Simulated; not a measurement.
**AlN (F-43m): Br_N, q = −1**

Aim: the structure, spin and electronic states of Br_N in AlN (F-43m) with charge −1. The model is a cell of 54 host atoms with 1 N taken out and 1 Br put in.

Program: an electronic-structure code. Level of theory: plane-wave PAW DFT, r2SCAN; relaxation and single points of a defect supercell at fixed charge in a uniform background. Results are calculated unless marked as measured.

## (1) The structure

The cell holds 54 atoms: 27 Al, 26 N and 1 Br. Its edges and angles: a = 9.269 Å, b = 9.269 Å, c = 9.269 Å, α = 60.0°, β = 60.0°, γ = 60.0°. It derives from AlN (space group F-43m). Nearest the centre at fractional (0.417, 0.417, 0.417): Br28 at 0.00 Å, Al29 at 1.89 Å, Al45 at 1.89 Å, Al33 at 1.89 Å, Al27 at 1.89 Å, N30 at 3.09 Å, N24 at 3.09 Å, N12 at 3.09 Å. The cell carries charge −1.

As a file:

```xyz
54
Lattice="0.0000 6.5542 6.5542 6.5542 0.0000 6.5542 6.5542 6.5542 0.0000" Properties=species:S:1:pos:R:3 pbc="T T T"
Al    0.0000    0.0000    0.0000
N     1.0924    1.0924    1.0924
Al    2.1847    2.1847    0.0000
N     3.2771    3.2771    1.0924
Al    4.3695    4.3695    0.0000
N     5.4618    5.4618    1.0924
Al    2.1847    0.0000    2.1847
N     3.2771    1.0924    3.2771
Al    4.3695    2.1847    2.1847
N     5.4618    3.2771    3.2771
Al    6.5542    4.3695    2.1847
N     7.6466    5.4618    3.2771
Al    4.3695    0.0000    4.3695
N     5.4618    1.0924    5.4618
Al    6.5542    2.1847    4.3695
N     7.6466    3.2771    5.4618
Al    8.7389    4.3695    4.3695
N     9.8313    5.4618    5.4618
Al    0.0000    2.1847    2.1847
N     1.0924    3.2771    3.2771
Al    2.1847    4.3695    2.1847
N     3.2771    5.4618    3.2771
Al    4.3695    6.5542    2.1847
N     5.4618    7.6466    3.2771
Al    2.1847    2.1847    4.3695
N     3.2771    3.2771    5.4618
Al    4.3695    4.3695    4.3695
Br    5.4618    5.4618    5.4618
Al    6.5542    6.5542    4.3695
N     7.6466    7.6466    5.4618
Al    4.3695    2.1847    6.5542
N     5.4618    3.2771    7.6466
Al    6.5542    4.3695    6.5542
N     7.6466    5.4618    7.6466
Al    8.7389    6.5542    6.5542
N     9.8313    7.6466    7.6466
Al    0.0000    4.3695    4.3695
N     1.0924    5.4618    5.4618
Al    2.1847    6.5542    4.3695
N     3.2771    7.6466    5.4618
Al    4.3695    8.7389    4.3695
N     5.4618    9.8313    5.4618
Al    2.1847    4.3695    6.5542
N     3.2771    5.4618    7.6466
Al    4.3695    6.5542    6.5542
N     5.4618    7.6466    7.6466
Al    6.5542    8.7389    6.5542
N     7.6466    9.8313    7.6466
Al    4.3695    4.3695    8.7389
N     5.4618    5.4618    9.8313
Al    6.5542    6.5542    8.7389
N     7.6466    7.6466    9.8313
Al    8.7389    8.7389    8.7389
N     9.8313    9.8313    9.8313
```

Screening for the image-charge correction: ε∞ = 4.64, ε0 = 8.51, computed on the host (DFPT, PBEsol, on the r2SCAN cell), and a cell off the functional's own equilibrium shifts the ionic part.

The cell's shortest repeat is 9.3 Å.

Spin is on, and the cell's moment is fixed at 1 μB.

## (2) Geometry, r2SCAN

Random displacements of about 0.05 Å break the site symmetry at the start, so that the relaxation can reach a distorted minimum if there is one. Forces are taken at one point at (¼, ¼, ¼). The cell holds 1 electron more than the neutral one, with a uniform background that keeps it neutral on the whole. The electron count is odd, so at least one spin is unpaired; this run locks the moment at 1 μB.

qm1_M1.relax/input.yaml

```yaml
crystal:
  lattice:
    - [0.0, 2.18472995, 2.18472995]
    - [2.18472995, 0.0, 2.18472995]
    - [2.18472995, 2.18472995, 0.0]
  atoms:
    - { symbol: Al, position: [0.0, 0.0, 0.0] }
    - { symbol: "N", position: [0.25, 0.25, 0.25] }
  supercell: [3, 3, 3]
  defects: [{ substitution: { at: 27, symbol: Br } }]
total_charge: -1
basis:
  ecutwfc: 500
  xc_grid: 2
hamiltonian:
  xc: r2scan
  pseudopotentials: { kind: paw, paw: { folder: soft_1 } }
kpoints:
  mp_grid: { grid: [1, 1, 1], shift: [0.25, 0.25, 0.25] }
magnetization:
  spin_polarized: true
  initial_magnetization: 1
  spin_locking: { lock_magnetization: hard }
scf:
  occupations: { method: fixed }
  max_iter: 60
output:
  forces: true
  charged_corrections: { epsilon: 4.64, static_epsilon: 8.51 }
relax:
  f_tol: 0.02
  max_steps: 80
  random_displacement: { amplitude: 0.05, seed: 6781 }
checkpoint:
  write: "../qm1_M1.relax.run"
  compress: false
  write_wavefunctions: true
  write_every: 100000
```

Started as:

```
$ dft run input.yaml --threads 4 --pin off --max-ram 7536MiB --backend cpu --events-out ev --progress --plain --runs-dir out
```

Numbers of over 12 decimals in the logs are rounded to 6 here.

Output:

```text
[... repeated set-up lines and file paths are left out, and long positions are rounded to six places ...]
Warning: This run holds its total moment fixed (magnetization.spin_locking.lock_magnetization: hard) and mixes its density by anderson or broyden (scf.mixing.algorithm, typed or taken by auto). [...]
Engine: dft, aarch64-unknown-linux-gnu
Pseudopotentials: kind: paw
Pseudopotential: Al, paw, valence charge 3, recommended cutoff 500 eV (meta_gga), soft_1/Al.paw
Pseudopotential: N, paw, valence charge 5, recommended cutoff 500 eV (meta_gga), soft_1/N.paw
Pseudopotential: Br, paw, valence charge 7, recommended cutoff 500 eV (meta_gga), soft_1/Br.paw
Functional definition: r2SCAN
  parameter k0 = 0.174
  parameter k1 = 0.065
  parameter a1 = 4.9479
  exchange = r2scan_x(k0 = k0, k1 = k1, a1 = a1)
  correlation = r2scan_c
Crystal: 54 atoms, lattice volume = 563.102 Å³
Basis set: ecut = 500 eV, 14331 PW (Γ), exchange–correlation on 144×144×144 points (8 copies of the dense FFT grid, shifted against one another)
Bands: 164, of which v1, the nominal top of the filled ones, is band 110 counted from 1 (109 counted from 0)
Symmetry: 1 space group operations
k-points: 1
Non-local potential: Al, projectors of the file, l = 0: 2, l = 1: 2, l = 2: 1
Non-local potential: N, projectors of the file, l = 0: 2, l = 1: 2, l = 2: 1
Non-local potential: Br, projectors of the file, l = 0: 2, l = 1: 2, l = 2: 2
PAW form: soft (Blöchl's): semilocal exchange-correlation on the pseudo side does not see the compensation charge
PAW frozen core: Al, regenerated for the run's functional (the file was generated under x = pbe(κ = 0.804, μ = 0.219515), c = pbe(β = 0.066725))
PAW frozen core: N, regenerated for the run's functional (the file was generated under x = pbe(κ = 0.804, μ = 0.219515), c = pbe(β = 0.066725))
PAW frozen core: Br, regenerated for the run's functional (the file was generated under x = pbe(κ = 0.804, μ = 0.219515), c = pbe(β = 0.066725))
PAW one-centre angular grid: Al, 302 points (default); XC on 160 Gauss nodes
PAW one-centre angular grid: N, 302 points (default); XC on 160 Gauss nodes
PAW one-centre angular grid: Br, 302 points (default); XC on 160 Gauss nodes
Initial density: superposition of atomic densities (chi_scale 0.1, normalization cell, long waves kept (reshape's long-wave potential 0.02 eV rms))
Starting moments: Σ|m| = 1 μB on 54 of 54 sites
Initial wavefunctions: pseudopotential atomic-orbital guess
Functional: x = r2scan, c = r2scan; τ floored in thin density (d = 2e-4 eV/Å³)
SCF iter   1: F=—  HF=-27468.900879 eV  |F-HF|=—  |Δ(HF+E_count)|=         —  Δρ=6.67e-2 (↑6.54e-2 ↓6.67e-2)  dr2=1.29e2  dr2_τ=3.62e0  dr2_m=1.80e-2  M=1.000 μB ∫|m|=1.001 μB  β_m=1.20  ethr=3.10e-3  ⟨swp⟩=5.0  Hψ=1090  notcnv=0  defer=104
preconditioner: auto → Resta (q_TF=auto, 2.331 Å⁻¹)  ε∞=3.3  [insulator: Δε(μ)=0.100 eV  Ē_g=15.298 eV  n_scr=112 (ndim 8)  ℏωp=23.2 eV  f_vac=0.000  ε∞_Penn≈3.3]
spin=Collinear: Resta preconditioning applied to the charge; magnetization (m = ρ↑ − ρ↓) channel mixes plain (no charge-response kernel on spin).
SCF iter   2: F=—  HF=-27445.417967 eV  |F-HF|=—  |Δ(HF+E_count)|=    2.35e1  Δρ=3.36e-2 (↑3.36e-2 ↓3.36e-2)  dr2=3.12e1  dr2_τ=2.89e-1  dr2_m=8.86e-3  M=1.000 μB ∫|m|=1.202 μB  β_m=1.20  ethr=3.10e-3  ⟨swp⟩=3.0  Hψ=582  notcnv=0  defer=105  κ⁻¹=1.0e0(r=1)
SCF iter   3: F=—  HF=-27442.183661 eV  |F-HF|=—  |Δ(HF+E_count)|=    3.23e0  Δρ=1.80e-2 (↑1.80e-2 ↓1.80e-2)  dr2=5.06e0  dr2_τ=4.50e-2  dr2_m=1.39e-3  M=1.000 μB ∫|m|=1.539 μB  β_m=1.20  ethr=3.10e-3  ⟨swp⟩=2.0  Hψ=568  notcnv=0  defer=103  κ⁻¹=7.1e-2(r=2)
SCF iter   4: F=—  HF=-27442.665377 eV  |F-HF|=—  |Δ(HF+E_count)|=   4.82e-1  Δρ=1.16e-2 (↑1.16e-2 ↓1.16e-2)  dr2=1.52e0  dr2_τ=2.25e-2  dr2_m=1.70e-4  M=1.000 μB ∫|m|=1.636 μB  β_m=1.20  ethr=2.31e-3  ⟨swp⟩=3.0  Hψ=461  notcnv=0  defer=105  κ⁻¹=5.4e-3(r=3)
SCF iter   5: F=—  HF=-27442.818816 eV  |F-HF|=—  |Δ(HF+E_count)|=   1.53e-1  Δρ=1.33e-3 (↑1.33e-3 ↓1.30e-3)  dr2=2.20e-2  dr2_τ=5.93e-4  dr2_m=4.77e-4  M=1.000 μB ∫|m|=1.613 μB  β_m=1.20  ethr=6.93e-4  ⟨swp⟩=3.0  Hψ=454  notcnv=0  defer=104  κ⁻¹=1.8e-4(r=4)
SCF iter   6: F=—  HF=-27442.826188 eV  |F-HF|=—  |Δ(HF+E_count)|=   7.37e-3  Δρ=8.67e-4 (↑8.60e-4 ↓8.67e-4)  dr2=9.27e-3  dr2_τ=1.58e-4  dr2_m=5.85e-5  M=1.000 μB ∫|m|=1.567 μB  β_m=1.20  ethr=1.00e-5  ⟨swp⟩=2.5  Hψ=427  notcnv=0  defer=105  κ⁻¹=5.1e-5(r=5)
SCF iter   7: F=—  HF=-27442.828822 eV  |F-HF|=—  |Δ(HF+E_count)|=   2.63e-3  Δρ=3.60e-4 (↑3.34e-4 ↓3.60e-4)  dr2=1.86e-3  dr2_τ=1.81e-5  dr2_m=2.75e-5  M=1.000 μB ∫|m|=1.508 μB  β_m=1.20  ethr=4.23e-6  ⟨swp⟩=2.0  Hψ=551  notcnv=0  defer=105  κ⁻¹=1.0e-5(r=6)
SCF iter   8: F=—  HF=-27442.829744 eV  |F-HF|=—  |Δ(HF+E_count)|=   9.22e-4  Δρ=1.80e-4 (↑1.32e-4 ↓1.80e-4)  dr2=6.99e-4  dr2_τ=2.40e-6  dr2_m=9.63e-6  M=1.000 μB ∫|m|=1.487 μB  β_m=1.20  ethr=8.51e-7  ⟨swp⟩=2.0  Hψ=453  notcnv=0  defer=105  κ⁻¹=3.2e-6(r=7)
SCF iter   9: F=—  HF=-27442.829959 eV  |F-HF|=—  |Δ(HF+E_count)|=   2.15e-4  Δρ=1.17e-4 (↑8.33e-5 ↓1.17e-4)  dr2=2.96e-4  dr2_τ=9.04e-7  dr2_m=3.39e-6  M=1.000 μB ∫|m|=1.476 μB  β_m=1.20  ethr=3.19e-7  ⟨swp⟩=3.0  Hψ=455  notcnv=0  defer=105  κ⁻¹=5.2e-7(r=8)
SCF iter  10: F=—  HF=-27442.829998 eV  |F-HF|=—  |Δ(HF+E_count)|=   3.81e-5  Δρ=8.07e-5 (↑5.88e-5 ↓8.07e-5)  dr2=1.41e-4  dr2_τ=3.70e-7  dr2_m=1.84e-6  M=1.000 μB ∫|m|=1.463 μB  β_m=1.20  ethr=1.35e-7  ⟨swp⟩=3.0  Hψ=453  notcnv=0  defer=105  κ⁻¹=7.2e-7(r=8)
SCF iter  11: F=—  HF=-27442.830053 eV  |F-HF|=—  |Δ(HF+E_count)|=   5.57e-5  Δρ=4.57e-5 (↑2.61e-5 ↓4.57e-5)  dr2=3.81e-5  dr2_τ=1.04e-7  dr2_m=1.16e-6  M=1.000 μB ∫|m|=1.444 μB  β_m=1.20  ethr=6.44e-8  ⟨swp⟩=3.0  Hψ=614  notcnv=0  defer=105  κ⁻¹=1.5e-6(r=8)
SCF iter  12: F=—  HF=-27442.830100 eV  |F-HF|=—  |Δ(HF+E_count)|=   4.66e-5  Δρ=3.60e-5 (↑2.13e-5 ↓3.60e-5)  dr2=1.94e-5  dr2_τ=1.16e-7  dr2_m=7.75e-7  M=1.000 μB ∫|m|=1.430 μB  β_m=1.20  ethr=1.74e-8  ⟨swp⟩=3.0  Hψ=615  notcnv=0  defer=105  κ⁻¹=1.4e-6(r=8)
SCF iter  13: F=—  HF=-27442.830142 eV  |F-HF|=—  |Δ(HF+E_count)|=   4.18e-5  Δρ=3.44e-5 (↑1.95e-5 ↓3.44e-5)  dr2=1.59e-5  dr2_τ=1.15e-7  dr2_m=8.90e-7  M=1.000 μB ∫|m|=1.415 μB  β_m=1.20  ethr=4.57e-9  ⟨swp⟩=5.0  Hψ=1159  notcnv=0  κ⁻¹=6.6e-5(r=8)
SCF iter  14: F=—  HF=-27442.830175 eV  |F-HF|=—  |Δ(HF+E_count)|=   3.36e-5  Δρ=3.64e-5 (↑1.92e-5 ↓3.64e-5)  dr2=1.75e-5  dr2_τ=1.13e-7  dr2_m=1.11e-6  M=1.000 μB ∫|m|=1.404 μB  β_m=1.20  ethr=7.25e-9  ⟨swp⟩=3.5  Hψ=618  notcnv=0  defer=105  κ⁻¹=1.8e-1(r=7)
[...]
relax step   5: F+E_penalty+E_count = -27453.77109020 eV  Δ(F+E_penalty+E_count) = -5.744e-1 eV  max|allowed force component| = 7.605e-1 eV/Å  Δτ_max = 0.0624 Å  (7 SCF iters, dr2 threshold 1.00e-4 eV, accepted)
relax step   6: F+E_penalty+E_count = -27453.63935729 eV  Δ(F+E_penalty+E_count) = +1.317e-1 eV  max|allowed force component| = 1.308e0 eV/Å  Δτ_max = 0.1288 Å  (6 SCF iters, dr2 threshold 1.00e-4 eV, rejected (line search))
relax step   7: F+E_penalty+E_count = -27453.94537769 eV  Δ(F+E_penalty+E_count) = -1.743e-1 eV  max|allowed force component| = 2.495e-1 eV/Å  Δτ_max = 0.0631 Å  (10 SCF iters, accepted)
relax step   8: F+E_penalty+E_count = -27453.95585729 eV  Δ(F+E_penalty+E_count) = -1.048e-2 eV  max|allowed force component| = 1.103e-1 eV/Å  Δτ_max = 0.0265 Å  (6 SCF iters, dr2 threshold 6.70e-6 eV, accepted)
relax step   9: F+E_penalty+E_count = -27453.95865777 eV  Δ(F+E_penalty+E_count) = -2.800e-3 eV  max|allowed force component| = 1.218e-2 eV/Å  Δτ_max = 0.0068 Å  (6 SCF iters, dr2 threshold 1.31e-6 eV, accepted)
iter 1 solved again at ethr=2.16e-10 eV; its pass at ethr=3.10e-3 eV (dr2=4.72e-7 eV) is discarded
SCF iter   1: F=—  HF=-27453.958658 eV  |F-HF|=—  |Δ(HF+E_count)|=         —  Δρ=4.88e-6 (↑4.88e-6 ↓4.83e-6)  dr2=4.72e-7  dr2_τ=4.13e-9  dr2_m=4.83e-9  M=1.000 μB ∫|m|=2.846 μB  β_m=1.20  ethr=2.16e-10  ⟨swp⟩=1.0  Hψ=772  notcnv=0  defer=92
SCF iter   2: F=—  HF=-27453.958658 eV  |F-HF|=—  |Δ(HF+E_count)|=   3.69e-8  Δρ=3.38e-6 (↑3.38e-6 ↓3.36e-6)  dr2=2.42e-7  dr2_τ=1.62e-9  dr2_m=2.77e-10  M=1.000 μB ∫|m|=2.846 μB  β_m=1.20  ethr=2.16e-10  ⟨swp⟩=2.0  Hψ=239  notcnv=0  defer=92  κ⁻¹=1.0e0(r=1)
SCF iter   3: F=-27453.958658 eV  HF=-27453.958658 eV  |F-HF|=5.97e-9  |Δ(HF+E_count)|=   4.55e-8  Δρ=1.27e-6 (↑1.27e-6 ↓1.27e-6)  dr2=3.76e-8  dr2_τ=3.33e-10  dr2_m=6.41e-10  M=1.000 μB ∫|m|=2.846 μB  ethr=4.57e-11  ⟨swp⟩=1.0  Hψ=791  notcnv=0
SCF 10 converged in 3 iterations: F = -27453.958658 eV  dr2 = 3.76e-8
relax step  10: F+E_penalty+E_count = -27453.95865787 eV  Δ(F+E_penalty+E_count) = -9.313e-8 eV  max|allowed force component| = 1.215e-2 eV/Å  Δτ_max = 0.0000 Å  (3 SCF iters, accepted)
NSCF: frozen V_eff on 1 k-points
the band table was solved once a step of the walk had ended and its energy, with any forces and stress, was formed, with the checks that follow a solve (1859 applications of the Hamiltonian). They found nothing against the state; [...]
iter 1 solved again at ethr=1.72e-11 eV; its pass at ethr=3.10e-3 eV (dr2=3.76e-8 eV) is discarded
SCF iter   1: F=—  HF=-27453.958658 eV  |F-HF|=—  |Δ(HF+E_count)|=         —  Δρ=1.27e-6 (↑1.27e-6 ↓1.27e-6)  dr2=3.76e-8  dr2_τ=3.34e-10  dr2_m=6.41e-10  M=1.000 μB ∫|m|=2.846 μB  β_m=1.20  ethr=1.72e-11  ⟨swp⟩=1.0  Hψ=914  notcnv=0
SCF iter   2: F=-27453.958658 eV  HF=-27453.958658 eV  |F-HF|=4.74e-9  |Δ(HF+E_count)|=   5.62e-9  Δρ=9.25e-7 (↑9.25e-7 ↓9.23e-7)  dr2=2.19e-8  dr2_τ=1.38e-10  dr2_m=2.08e-11  M=1.000 μB ∫|m|=2.846 μB  ethr=1.72e-11  ⟨swp⟩=2.0  Hψ=555  notcnv=0
SCF 11 converged in 2 iterations: F = -27453.958658 eV  dr2 = 2.19e-8
NSCF: frozen V_eff on 1 k-points
the band table was solved once a step of the walk had ended and its energy, with any forces and stress, was formed, with the checks that follow a solve (1283 applications of the Hamiltonian). They found nothing against the state; [...]
SCF converged after 2 iterations
Stability not checked: this state was not tested for a lower state beside it, because the mixer in use, unlike msr1, does not test its closes by its own steps (another_mixer; see scf.mixing.algorithm and scf.lower_state_search)
Magnetization: 1.0000 μB (110.0000 up, 109.0000 down)
Absolute magnetization: 2.8596 μB (∫|ρ↑−ρ↓|, with the PAW one-centre terms)
Spin contamination: 1.0086 ħ² per cell (⟨S²⟩ above its minimum at these occupations)
Per-site moments (μB) at R_I (Å): [(0.00139377, 0.753428), (0.028968, 0.753428), (0.00177897, 0.774358), [... 51 left out ...]
Free energy (F): -27453.958658 eV
Harris-Foulkes:  -27453.958658 eV  (|F-HF|=4.74e-9)
Internal energy: -27453.958658 eV  (E = F + TS)
E sigma→0 (E₀):  -27453.958658 eV
Fermi energy:    10.433446 (↑ 10.433446, ↓ 10.431505) eV
--- Per-component energies (eV) ---
  E_band       = 379.086043
  E_kinetic    = 4318.993980
  E_local      = -5561.384498  (includes V_loc(G=0)·N_el)
  E_nonlocal   = 1201.667286
  E_hartree    = 2074.364448
  E_xc         = -2745.706824
  E_vxc        = -3247.157546  (∫ρ·V_xc dr)
  E_paw        = -18546.345479  (= ΣΔE_a)
  E_vpaw       = -653.199141  (= ΣTr[D̂ρ^β])
  E_aug_tail   = -0.000191  (compensation charges beyond the density's cutoff)
  E_vtau       = 171.437275  (kinetic-family band-sum trace: ∫τ·v_τ [+ j·A + Jᵃ·Aᵃ] dr)
  E_ewald      = -8192.997583
  E_core_change = -2.549797  (= ΣΔE_core)
  E_smearing   = -0.000000  (= −TS)
  E_closure    = -0.000000  (closes the sum)
  E_deformation_potential = -17.494383  (in the stress; not in F)
  Σ components = -27453.958658   (vs F -27453.958658, Δ=0.00e0)
--- Forces (eV/Å), atoms counted from 1 ---
  atom   1  Al    -0.00026564    -0.00010660     0.00302357
  atom   2  N     -0.00217273    -0.00658573    -0.00353374
  [... 9 atoms left out ...]
  atom  12  N      0.00479615     0.00261888     0.00408007
  [... 3 atoms left out ...]
  atom  16  N      0.00579964     0.00279080     0.00254073
  [... 10 atoms left out ...]
  atom  27  Al    -0.00557132     0.00064887     0.00620244
  atom  28  Br    -0.00593804    -0.00096232     0.00492168
  atom  29  Al    -0.01119771    -0.00424126    -0.00959524
  atom  30  N      0.00273559     0.00155702    -0.00577676
  [... 2 atoms left out ...]
  atom  33  Al    -0.01090133    -0.01195540    -0.00682335
  atom  34  N      0.00041859    -0.00634488     0.00377212
  [... 10 atoms left out ...]
  atom  45  Al    -0.01205980    -0.00378468    -0.00438305
  atom  46  N     -0.00037988     0.00201165     0.00535450
  [... 8 atoms left out ...]
  max |Σ_I F_I| component: 9.82e-3 eV/Å
--- Charged-cell corrections in eV (Makov–Payne, q = -1.000 e, ε = 8.510) ---
  F (periodic)     = -27453.958658  (uncorrected; the corrections below are reported, never added to it)
  E_corr1          = +0.295917  (monopole, q²α_M/2εL)
  F Makov-Payne    = -27453.662741  (F + E_corr1; no measured alignment; for a localised charge, not one spread in a band: unchecked)
  no potential alignment in this run, which stands beside a crystal: run the host's input off dft write-host-input, and read the two finished runs by dft place-levels (neither reads a slab, a wire or a sheet, whose cell leaves a vacuum)
--- Band table (eV) ---
  k-point 0 ↑: bands = ["-9.7621", "-8.5724", "-7.9158", "-7.5863", [... 156 left out ...] "18.5579", "18.5883", "18.7427", "18.8946"]
  k-point 0 ↓: bands = ["-9.7583", "-8.5536", "-7.8917", "-7.5646", [... 156 left out ...] "18.6454", "18.6541", "18.7668", "18.9552"]
--- Relaxed structure (10 steps of the walk, 9 accepted, 0 SCFs on fresh bases) ---
  F+E_penalty+E_count = -27453.95865787 eV   max|allowed force component| = 1.215e-2 eV/Å
  atoms:
    - { symbol: Al, position: [-0.001095, -0.000647, 0.000239] }
    - { symbol: N, position: [0.079451, 0.079650, 0.080736] }
    [... 9 atoms left out ...]
    - { symbol: N, position: [0.074062, 0.420260, 0.752396] }
    [... 3 atoms left out ...]
    - { symbol: N, position: [0.074234, 0.751487, 0.421081] }
    [... 10 atoms left out ...]
    - { symbol: Al, position: [0.315319, 0.315825, 0.316795] }
    - { symbol: Br, position: [0.418419, 0.418963, 0.420014] }
    - { symbol: Al, position: [0.307290, 0.308050, 0.741180] }
    - { symbol: N, position: [0.420492, 0.421092, 0.749118] }
    [... 2 atoms left out ...]
    - { symbol: Al, position: [0.307540, 0.740132, 0.308921] }
    - { symbol: N, position: [0.420638, 0.748098, 0.422060] }
    [... 10 atoms left out ...]
    - { symbol: Al, position: [0.739665, 0.308049, 0.308697] }
    - { symbol: N, position: [0.747708, 0.421049, 0.421852] }
    [... 8 atoms left out ...]
```

Run time: 3.8 min. Hardware: 4 threads of Arm Neoverse V1, shared host; peak memory 1.8 GiB.

Step by step:

| step | energy less that of the first step (eV) | largest force component (eV/Å) |
| --- | --- | --- |
| 1 | 0.0000 | 8.1364 |
| 2 | -6.4548 | 2.8336 |
| 3 | -8.7728 | 1.8031 |
| 4 | -10.2929 | 1.4474 |
| 5 | -10.8673 | 0.7605 |
| 6 | -10.7356 | 1.3077 |
| 7 | -11.0416 | 0.2495 |
| 8 | -11.0521 | 0.1103 |
| 9 | -11.0549 | 0.0122 |
| 10 | -11.0549 | 0.0121 |

Relaxation step 6 was tried and not accepted.

The atoms that moved most (Å, from the sites as typed, ahead of the random displacement, the mean shift of all atoms taken out):

| atom | dx | dy | dz | length |
| --- | --- | --- | --- | --- |
| Al29 | 0.317 | 0.315 | -0.334 | 0.557 |
| Al45 | -0.333 | 0.314 | 0.316 | 0.556 |
| Al33 | 0.315 | -0.332 | 0.315 | 0.556 |
| Al27 | -0.229 | -0.229 | -0.230 | 0.397 |
| N8 | 0.058 | 0.008 | 0.059 | 0.083 |
| Al7 | 0.001 | 0.083 | 0.001 | 0.083 |
| Al3 | 0.000 | 0.001 | 0.082 | 0.082 |
| N4 | 0.058 | 0.057 | 0.007 | 0.081 |

The largest force component ends at 0.0121 eV/Å, within the tolerance of 0.02 eV/Å. The energy fell by 11.05 eV, counted from the randomly displaced start.

Neighbours of Br28 at the end:

| atom | distance (Å) |
| --- | --- |
| Al27 | 2.342 |
| Al29 | 2.431 |
| Al33 | 2.431 |
| Al45 | 2.432 |
| N30 | 3.070 |
| N46 | 3.070 |
| N34 | 3.071 |
| N24 | 3.137 |
| N16 | 3.137 |
| N12 | 3.138 |
| N40 | 3.139 |
| N32 | 3.139 |
| N44 | 3.140 |
| N10 | 3.180 |
| N22 | 3.181 |
| N26 | 3.181 |

[end of part 1 of 2]

[Logs are printed without paths, hosts, clocks, repeated set-up lines and the standing remarks that a program may print on its own settings, such as how far it seeks lower states.]

[Hosts, paths, dates, database ids (printed as entryN), source tags and the programs' standing remarks are cut or masked in the printed files.]

[A defect's name tells the site on which it was built; relaxed atoms can leave that site.]

[For some hosts the program warned that the k-mesh of the response run may be too coarse for force constants and the static dielectric constant; such warnings are not shown here.]
